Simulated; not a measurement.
# Charge state 0 of O_i (6-fold void) in Ga2O3 (R-3c), part 2 of 2

How does the lattice of Ga2O3 (R-3c) respond to O_i (6-fold void) at charge 0, and which states lie at the filling edge? The model is a cell of 80 host atoms with 1 O put in.

Plane-wave PAW DFT, PBEsol; relaxation and single points of a defect supercell.

So far: Starting point; Relaxation, PBEsol.

## Step 2: Relaxation, PBEsol (continued)

Level of this step: plane-wave PAW DFT, PBEsol; relaxation of all atoms of a defect supercell; PAW set soft_1.

The steps of the relaxation:

| step | energy less that of the first step (eV) | largest force component (eV/Å) |
| --- | --- | --- |
| 1 | 0.0000 | 3.0466 |
| 2 | -2.1199 | 1.1737 |
| 3 | -2.8127 | 0.6161 |
| 4 | -3.0361 | 0.5931 |
| 5 | -2.9775 | 1.1746 |
| 6 | -3.2318 | 0.4275 |
| 7 | -3.3600 | 0.7972 |
| 8 | -3.5672 | 1.3180 |
| 9 | -3.5758 | 5.4218 |
| 10 | -4.3410 | 2.7717 |
| 11 | -4.8218 | 0.9339 |
| 12 | -4.9969 | 0.3414 |
| 13 | -5.0260 | 0.3488 |
| 14 | -5.0921 | 0.2913 |
| 15 | -5.1486 | 1.2358 |
| 16 | -5.2846 | 0.2079 |
| 17 | -5.3025 | 0.0450 |
| 18 | -5.3027 | 0.0728 |
| 19 | -5.3030 | 0.0079 |

Relaxation step 5 was tried and not accepted.

The atoms that moved most (Å, from the sites as typed, ahead of the random displacement, the mean shift of all atoms taken out):

| atom | dx | dy | dz | length |
| --- | --- | --- | --- | --- |
| O81 | -0.867 | -1.020 | -0.661 | 1.493 |
| O80 | 0.132 | -0.559 | -0.432 | 0.719 |
| Ga61 | 0.076 | 0.176 | -0.053 | 0.199 |
| Ga72 | 0.076 | -0.136 | 0.081 | 0.176 |
| O55 | -0.033 | 0.065 | 0.106 | 0.129 |
| O49 | 0.004 | 0.122 | -0.003 | 0.122 |
| Ga54 | -0.027 | 0.053 | 0.075 | 0.095 |
| Ga3 | -0.001 | 0.090 | 0.011 | 0.090 |

The largest force component ends at 0.0079 eV/Å, within the tolerance of 0.02 eV/Å. The energy fell by 5.30 eV, counted from the randomly displaced start.

Neighbours of O81 at the end:

| atom | distance (Å) |
| --- | --- |
| O80 | 1.462 |
| Ga61 | 1.919 |
| Ga54 | 2.043 |
| O55 | 2.346 |
| Ga72 | 2.409 |
| O48 | 2.531 |
| O49 | 2.587 |
| O37 | 2.591 |
| Ga53 | 2.625 |

Among the atoms that came to bonding distance: O80–O81 1.46 Å (from 2.21).

## Step 3: Single point

Defect states can disperse in a cell of this size, so the energy is taken again at a 2×2×2 shifted mesh, on the relaxed structure. This run also reports how far each state near the gap is spread.

The sampling is now a 2×2×2 shifted mesh.

q0.point/input.yaml reads:

```yaml
crystal:
  checkpoint: "../q0.relax_smeared.run"
  host: checkpoint
basis:
  ecutwfc: 420
  xc_grid: 2
hamiltonian:
  xc: pbesol
  pseudopotentials: { kind: paw, paw: { folder: soft_1 }, xc_functional: pbe }
kpoints:
  mp_grid: { grid: [2, 2, 2], shift: [0.5, 0.5, 0.5] }
scf:
  occupations: { method: fermi_dirac, width: 0.01 }
  max_iter: 60
output:
  forces: true
  eigenvalues: true
  charged_corrections:
    epsilon: [4.48, 4.48, 4.34]
    static_epsilon: [13.08, 13.08, 18.82]
    defect_position: [0.011448, 0.008816, 0.479736]
  eigenstates: { localisation: true }
  populations: true
  band_densities: [{ bands: [v1, v1] }, { bands: [c1, c1] }]
  write_density: true
  write_potential: true
  volumetric_format: npy
  elf: true
checkpoint:
  read: "../q0.relax_smeared.run"
  write: "../q0.point.run"
  compress: false
  write_wavefunctions: false
  write_every: 100000
```

On the command line:

```bash
$ dft run input.yaml --threads 4 --pin off --max-ram 15073MiB --backend cpu --events-out ev --progress --plain --runs-dir out
```

Numbers of over 12 decimals in the logs are rounded to 6 here.

The program printed:

```text
[...]
crystal.checkpoint: the structure is that of <dir>, a `relax` run, at its step 19: its result, under pbesol at a charge of 0 e; 81 atoms read, 0 with a starting moment; crystal.structure_sha256 for this input is
[...]
Crystal: 81 atoms, lattice volume = 776.784 Å³
Basis set: ecut = 420 eV, 15215 PW (Γ), exchange–correlation on 144×144×144 points (8 copies of the dense FFT grid, shifted against one another)
Bands: 436, of which v1, the nominal top of the filled ones, is band 355 counted from 1 (354 counted from 0)
Symmetry: 1 space group operations
[...]
k-points: 4 of 8 (time reversal used)
[...]
Stability of the state it starts from, as read at its close in the unpolarized treatment: not read negative (Ritz values of 1 − χ₀K, real part plus size of imaginary part, from 1.0 to 1.4, by its mixing steps under no symmetry)
[...]
iter 1 solved again at ethr=7.91e-7 eV; its pass at ethr=3.10e-3 eV (dr2=5.62e-3 eV) is discarded
[...]
SCF iter   7: F=-147289.811517 eV  HF=-147289.811517 eV  |F-HF|=2.91e-8  |Δ(HF+E_count)|=   4.28e-8  Δρ=2.53e-6  dr2=4.02e-8  ethr=1.41e-11  ⟨swp⟩=9.0  Hψ=10855  notcnv=0
SCF 1 converged in 7 iterations: F = -147289.811517 eV  dr2 = 4.02e-8
[...]
SCF converged after 7 iterations
Free energy (F): -147289.811517 eV
[...]
Internal energy: -147289.811517 eV  (E = F + TS)
E sigma→0 (E₀):  -147289.811517 eV
Fermi energy:    10.996780 eV
[...]
--- Forces (eV/Å), atoms counted from 1 ---
  atom   1  Ga     0.01049400     0.00204592    -0.00252738
  atom   2  Ga     0.00128700    -0.00062566     0.00314054
  [... 1 atom left out ...]
  atom   4  Ga     0.00163431    -0.00649681    -0.00614756
  [... 1 atom left out ...]
  atom   6  O      0.03305412     0.00576824     0.00602386
  [... 6 atoms left out ...]
  atom  13  Ga    -0.00155589    -0.00418545     0.00110159
  [... 14 atoms left out ...]
  atom  28  O      0.01438229    -0.01835416     0.00726862
  [... 8 atoms left out ...]
  atom  37  O     -0.01228698    -0.02419617    -0.00194857
  [... 11 atoms left out ...]
  atom  49  O      0.03234641     0.03194706    -0.00443326
  [... 5 atoms left out ...]
  atom  55  O     -0.02143482     0.02813081    -0.00872683
  [... 5 atoms left out ...]
  atom  61  Ga    -0.01467576    -0.01991762     0.01203045
  [... 18 atoms left out ...]
  atom  80  O     -0.00356213    -0.02183345    -0.05130024
  atom  81  O     -0.00515450     0.02182927     0.05204213
  max |Σ_I F_I| component: 7.29e-6 eV/Å
--- Band table (eV) ---
[...]
[... further k-points left out ...]
--- Löwdin populations: 81 sites ---
  site symbol       q [e]
     0     Ga     11.9785
     1     Ga     11.9774
  [... 1 atom left out ...]
     3     Ga     11.9772
  [... 1 atom left out ...]
     5      O      6.6440
  [... 6 atoms left out ...]
    12     Ga     11.9772
  [... 14 atoms left out ...]
    27      O      6.6467
  [... 8 atoms left out ...]
    36      O      6.6392
  [... 11 atoms left out ...]
    48      O      6.6496
  [... 5 atoms left out ...]
    54      O      6.6353
  [... 5 atoms left out ...]
    60     Ga     11.9668
  [... 18 atoms left out ...]
    79      O      6.3399
    80      O      6.3399
  spilling = 0.002501 (of n_electrons = 710.000000)
--- Band densities, each state counted as filled ---
  window                                       electrons  max residual (eV)  cut levels
  bands: [v1, v1]                               2.000000             1.6e-9           0
  bands: [c1, c1]                               2.000000             7.2e-5           0
```

It took 2.4 min on 4 threads of Arm Neoverse V2, shared host; peak memory 5.8 GiB.

Reading the cycles: dr2 is the Hartree energy of the density residual (eV), the measure of convergence; HF is the Harris–Foulkes estimate of the energy, which meets the free energy F at convergence.

Under PBEsol at a 2×2×2 shifted mesh the largest force component on this structure is 0.05 eV/Å.

States next to the filling edge at the first k-point, on the run's own zero (eigenstates.tsv). The participation number counts the atoms that a state is spread over, of 81; bands count from 0.

| spin | band | energy (eV) | occupation | participation | largest share on | share |
| --- | --- | --- | --- | --- | --- | --- |
| both | 349 | 8.865 | 2.00 | 36.0 | O37 | 0.07 |
| both | 350 | 8.870 | 2.00 | 29.7 | O8 | 0.06 |
| both | 351 | 8.896 | 2.00 | 37.1 | O50 | 0.06 |
| both | 352 | 8.899 | 2.00 | 38.3 | O25 | 0.05 |
| both | 353 | 9.534 | 2.00 | 5.5 | O80 | 0.29 |
| both | 354 | 9.712 | 2.00 | 4.6 | O80 | 0.32 |
| both | 355 | 12.253 | 0.00 | 79.7 | Ga53 | 0.02 |
| both | 356 | 14.044 | 0.00 | 78.0 | O80 | 0.02 |
| both | 357 | 14.603 | 0.00 | 4.6 | O80 | 0.33 |
| both | 358 | 15.062 | 0.00 | 53.7 | Ga54 | 0.05 |
| both | 359 | 15.156 | 0.00 | 65.1 | Ga43 | 0.03 |

Under PBEsol at the first k-point of a 2×2×2 shifted mesh, the highest filled state is spread over 5 of 81 atoms, and the lowest empty one, 2.54 eV above it, is spread over 80 of 81 atoms.

Löwdin populations of the atoms near the centre, and their excess over far atoms of the same element, which can also hold differences between inequivalent host sites (the log counts sites from 0):

| atom | distance from the centre (Å) | electrons | excess |
| --- | --- | --- | --- |
| O81 | 1.50 | 6.340 | -0.305 |
| Ga13 | 1.94 | 11.977 | -0.001 |
| O6 | 1.95 | 6.644 | -0.001 |
| Ga61 | 2.00 | 11.967 | -0.011 |
| O49 | 2.04 | 6.650 | 0.005 |
| O28 | 2.12 | 6.647 | 0.002 |
| O55 | 2.17 | 6.635 | -0.009 |
| O37 | 2.28 | 6.639 | -0.006 |

Smooth density of the highest filled band in the ab plane at fractional z = 0.480, through the centre, with atoms of Ga and O within 0.45 Å of it.

Ten steps, logarithmic in the rise over the least value, from '0' (0.00 Å⁻³) to '9' (0.13 Å⁻³), each cell a mean:
```
420000000000000000000000002566
310000000000000000000000000345
111100000000000000000000000111
146520000000000000000000122110
148960000000000000100000145420
014775210011000000110000025420
000267521001000000000000148861
100135431000000000000000136874
210012221000000000000000012454
210000000000000000000000000122
100000000000000000000000000000
000000000000000000000000000000
000000000000000000000000000000
000000000000111110000000000000
000000000000112332000000011000
000000000000012455201000013210
013331000000001357765211114531
102333100011210124798511234653
100111100011120000278510024333
000000000000000000124213311210
000000000000000000110035652010
000000000000000000010036775011
100000000000000000000014664343
310000000000000000000001332665
```
Columns run along a (10.7 Å), rows up along b (10.7 Å). Atoms in or near the plane, at fractional coordinates: Ga at (0.43, 0.43), O at (0.13, 0.28), O at (0.38, 0.23), Ga at (0.43, 0.93), O at (0.13, 0.77), O at (0.38, 0.72), Ga at (0.93, 0.43), O at (0.63, 0.28), O at (0.88, 0.23), O at (0.63, 0.78), O at (0.88, 0.72).

Smooth density of the lowest empty band in the ab plane at fractional z = 0.480, through the centre, with atoms of Ga and O within 0.45 Å of it.

Ten even steps from '0' (0.01 × 1e-2 Å⁻³) to '9' (3.66 × 1e-2 Å⁻³), each cell a mean:
```
000000000011110000000000011000
000000000011111000000000011110
000000000001111000000000001111
000000000000111001100000000111
003530000000000003740000000000
001683000014300001683000015300
000133000002310000022000003630
000000000000000011000000000110
001100000000000011100000000000
001110000000000001110000000000
000000000000000000000000000000
000000000000000000000000000000
000000000011110000000000011110
000000000011011000000000011011
000000000001111000000000001111
001000000000111001000000000011
003640000000000003740000011000
001583000013300001793000014300
000022000002420000133000001320
001000000000010011000000000000
011100000000000012110000000000
001110000000000011111000000000
000000000000000001100000000000
000000000000000000000000000000
```
Columns run along a (10.7 Å), rows up along b (10.7 Å). Atoms in or near the plane, at fractional coordinates: Ga at (0.43, 0.43), O at (0.13, 0.28), O at (0.38, 0.23), Ga at (0.43, 0.93), O at (0.13, 0.77), O at (0.38, 0.72), Ga at (0.93, 0.43), O at (0.63, 0.28), O at (0.88, 0.23), O at (0.63, 0.78), O at (0.88, 0.72).

ELF in the ab plane at fractional z = 0.480, through the centre, with atoms of Ga and O within 0.45 Å of it. It is the smooth field of the valence electrons, not physical close to the nuclei.

Ten even steps from '0' (0.02) to '9' (0.81), each cell a mean:
```
000257641111111000147752112332
100013431110011111013432111111
245310100111001366410110011111
389972001353211389973001343211
389788312799731389788312699731
158759721699983159769722699983
215999841389997215999831389897
411368730037998311367620048999
311112200001466211111100002577
111221000000011111221000000012
001222101111000001233211111000
001355421121100001356521121100
000146641111111000157741111111
111013431110011110013431110011
256410000111001256410100111001
389973001353211389973001464211
289788312799731389788312799841
148759721699983159759721699994
215999841389997215999831279998
311368630038998311378620015898
211112100001465212112100210245
111221000000011112221002674100
001232101211000011233201598520
001356421121100001356531157751
```
Columns run along a (10.7 Å), rows up along b (10.7 Å). Atoms in or near the plane, at fractional coordinates: Ga at (0.43, 0.43), O at (0.13, 0.28), O at (0.38, 0.23), Ga at (0.43, 0.93), O at (0.13, 0.77), O at (0.38, 0.72), Ga at (0.93, 0.43), O at (0.63, 0.28), O at (0.88, 0.23), O at (0.63, 0.78), O at (0.88, 0.72).

From the caveats of place-levels on the PBEsol run of this state at a 2×2×2 shifted mesh, each cut to its opening words:

- charge 0: the far atoms show a dipole or second moment of the defect's charge, for which the correction takes or leaves out 0.051 eV: further moments aren't read, and [...]
- charge 0: its displacements don't fall off away from the defect: farther atoms stand 0.018 Å off the host's places

## Step 4: Outcome

```
charge                                                                 : 0
total moment                                                           : none, the run has no spin polarisation
energy gained in the first finished relaxation of this state as set up : 5.30 eV, from the start as set up
largest displacement from the places given at the start                : 1.49 Å
neighbours of O81                                                      : O 1.46, Ga 1.92, Ga 2.04, O 2.35, Ga 2.41, O 2.53, O 2.59, O 2.59 Å
highest filled state at the first k-point                              : spread over 5 of 81 atoms
lowest empty state at the first k-point                                : 2.54 eV above it, spread over 80 of 81 atoms
```

What this shows: At charge 0 the cell relaxes by 5.30 eV from its start (a figure that depends in part on that start) in its first finished relaxation; after the last one (PBEsol) atoms stand up to 1.49 Å from the places given at the start; at the first k-point the highest filled state is spread over 5 of 81 atoms and the lowest empty one lies 2.54 eV above it. place-levels (PBEsol) holds charge 0 at 0 μB (lowest) and 2 μB (1.76 eV over the lowest), and puts (+1/0) at 0.53 eV and (0/−1) at 2.89 eV (no change of the lowest state) above the valence top, with a gap of 2.70 eV. The energy fell by 5.303 eV from the randomly displaced start; against the sites as typed, O81 ends farthest off, by 1.49 Å, once the mean shift is taken out. O81 ends 1.50 Å from where it was put, so the defect's name tells the start alone. Fixed occupations did not converge here, and a width of 0.01 eV did. Limits: PBEsol makes the gap too small and tends to spread out bound carriers.

[Logs are printed without paths, hosts, clocks, repeated set-up lines and the standing remarks that a program may print on its own settings, such as how far it seeks lower states.]

[Hosts, paths, dates, database ids (printed as entryN), source tags and the programs' standing remarks are cut or masked in the printed files.]

[A defect's name tells the site on which it was built; relaxed atoms can leave that site.]

[For some hosts the program warned that the k-mesh of the response run may be too coarse for force constants and the static dielectric constant; such warnings are not shown here.]
